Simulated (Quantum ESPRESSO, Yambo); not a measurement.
Related calculations, starting from BeTe (F-43m).

```xyz
2
Lattice="0.0000 2.8315 2.8315 2.8315 0.0000 2.8315 2.8315 2.8315 0.0000" Properties=species:S:1:pos:R:3 pbc="T T T"
Be    0.0000    0.0000    0.0000
Te    4.2472    4.2472    4.2472
```

The cell and positions are those that the Materials Project relaxed with its own functionals (PBE, PBE+U or r2SCAN), kept fixed. Spin-orbit coupling is left out unless a run names it.

G0W0 on PBE (4×4×4 mesh, Godby-Needs plasmon pole) with the screening cutoff raised and the other setting held. Program: Yambo 5.3.0.

| run | 1000 × cutoff^(−3/2) (eV^(−3/2)) | G0W0 gap (eV) |
| --- | --- | --- |
| 149 bands, screening to 442.2 eV | 0.1075 | 2.840 |
| 149 bands, screening to 285.7 eV | 0.2071 | 2.841 |
| 149 bands, screening to 142.9 eV | 0.5854 | 2.840 |
| 149 bands, screening to 88.4 eV | 1.203 | 2.742 |

**Question.** Fit the values against 1000 × cutoff^(−3/2) by a straight line and predict the withheld run, 149 bands, screening to 353.7 eV (1000 × cutoff^(−3/2) = 0.1503). How good is the prediction?

Least squares: the means are x = 0.5258 and y = 2.816 eV; Σ(x − x̄)(y − ȳ) = -0.06677 and Σ(x − x̄)² = 0.7389, so the slope is -0.09036.

G0W0: 2.863 −0.0904 x eV, with an r.m.s. residual of 0.018 eV. It predicts 2.850 eV; the run gave 2.840 eV, a miss of −0.010 eV, 10 % of the range of the series. The form holds roughly.

With all rows in place the slope between neighbours lies between -0.1588 and +0.006943, so the series is no line and its intercept is not to be trusted.

Bands and cutoff are coupled, so one setting never gives the basis limit.

Limits: not at the basis limit; no spin-orbit coupling; coarse k mesh.

Measured cost of this study's runs, whether or not they are used above (PBE, BeTe, 2 atoms, cutoff 88 Ry), all on 4 MPI ranks of Arm Neoverse V2, shared host:

| program | run | k-mesh | bands | wall time |
| --- | --- | --- | --- | --- |
| Quantum ESPRESSO's pw.x | SCF | 6×6×6 | – | 5.4 s |
| Quantum ESPRESSO's pw.x | states at fixed density | 4×4×4 | 549 | 82 s |

Each time is that of one step. Some steps read the files of earlier runs, which need not all be listed here.

[Paths, hosts, dates, memory and timing lines, banners, echoed tables and standing remarks are left out of the program output.]

[Logs are printed without paths, hosts, clocks, repeated set-up lines and the standing remarks that a program may print on its own settings, such as how far it seeks lower states.]

[Runs of the session that timed out or met a known fault of the program may be left out.]

[Hosts, paths, dates, database ids (printed as entryN), source tags and the programs' standing remarks are cut or masked in the printed files.]

[This study's Quantum ESPRESSO runs used version 7.5.]
